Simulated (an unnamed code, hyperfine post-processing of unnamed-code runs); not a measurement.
# LiCoPO4: isotropic lines and sites in a paramagnetic 7Li spectrum

Calculated values: DFT, PBEsol+U, plane-wave PAW, default files (PAW set soft_2), collinear spin, scalar-relativistic (unnamed code), contact and point-dipole shifts scaled to 340 K with Θ = 0 K (a pure Curie law); spin-only moments, above the ordering temperature.

```cif
data_structure
_symmetry_space_group_name_H-M 'P 1'
_symmetry_Int_Tables_number 1
_cell_length_a 11.0418
_cell_length_b 6.1321
_cell_length_c 5.0163
_cell_angle_alpha 90.000
_cell_angle_beta 90.000
_cell_angle_gamma 90.000
_cell_volume 339.65
loop_
_atom_site_label
_atom_site_type_symbol
_atom_site_fract_x
_atom_site_fract_y
_atom_site_fract_z
_atom_site_occupancy
Co1 Co 0.66413 0.96618 0.99321 1
Co2 Co 0.33587 0.03382 0.49321 1
Co3 Co 0.83587 0.46618 0.49321 1
Co4 Co 0.16413 0.53382 0.99321 1
P5 P 0.08931 0.27232 0.49630 1
P6 P 0.91069 0.72768 0.99630 1
P7 P 0.41069 0.77232 0.99630 1
P8 P 0.58931 0.22768 0.49630 1
O9 O 0.85272 0.51588 0.88252 1
O10 O 0.54157 0.74215 0.88632 1
O11 O 0.58551 0.20922 0.80456 1
O12 O 0.33732 0.56563 0.91684 1
O13 O 0.66268 0.43437 0.41684 1
O14 O 0.83732 0.93437 0.91684 1
O15 O 0.64728 0.01588 0.38252 1
O16 O 0.08551 0.29078 0.80456 1
O17 O 0.95843 0.24215 0.38632 1
O18 O 0.45843 0.25785 0.38632 1
O19 O 0.91449 0.70922 0.30456 1
O20 O 0.14728 0.48412 0.38252 1
O21 O 0.41449 0.79078 0.30456 1
O22 O 0.04157 0.75785 0.88632 1
O23 O 0.35272 0.98412 0.88252 1
O24 O 0.16268 0.06563 0.41684 1
Li25 Li 0.06653 0.78755 0.49114 1
Li26 Li 0.43347 0.28755 0.99114 1
Li27 Li 0.93347 0.21245 0.99114 1
Li28 Li 0.56653 0.71245 0.49114 1
```

7Li MAS at 11.7 T (193.6 MHz), 60 kHz, 340 K; contact and dipolar shift alone, no orbital or quadrupolar part; lines under 1.5 % of the strongest are left out. NMR lines, with heights relative to the strongest:

```tsv
position (ppm)	intensity
-281.3	11
28.6	100
338.5	10
648.4	1.8
```

Q: Find the isotropic shifts among the lines and assign them to the Li sites.

Sidebands are spaced by 310 ppm (the spinning rate over the resonance of 193.6 MHz). An isotropic line need not be the tallest: it is the area-weighted centre of its own family of sidebands, and the one that stays put when the rate is changed. Isotropic shifts: 29 ppm for atom 25 and the 3 atoms equivalent to it (4 Co through links of 99 to 104° (2) and 109 to 113° (2)), reduced anisotropy 336 ppm.

Measured cost: 42 s on 8 threads of Intel Xeon Platinum 8488C (Sapphire Rapids), shared host (unnamed code, SCF and fields at the nuclei, PBEsol+U, spin-polarised, LiCoPO4, 28 atoms, k-mesh 3×4×5, cutoff 420 eV).

[Logs are printed without paths, hosts, clocks, repeated set-up lines and the standing remarks that a program may print on its own settings, such as how far it seeks lower states.]

[Hosts, paths, dates, database ids (printed as entryN), source tags and the programs' standing remarks are cut or masked in the printed files.]
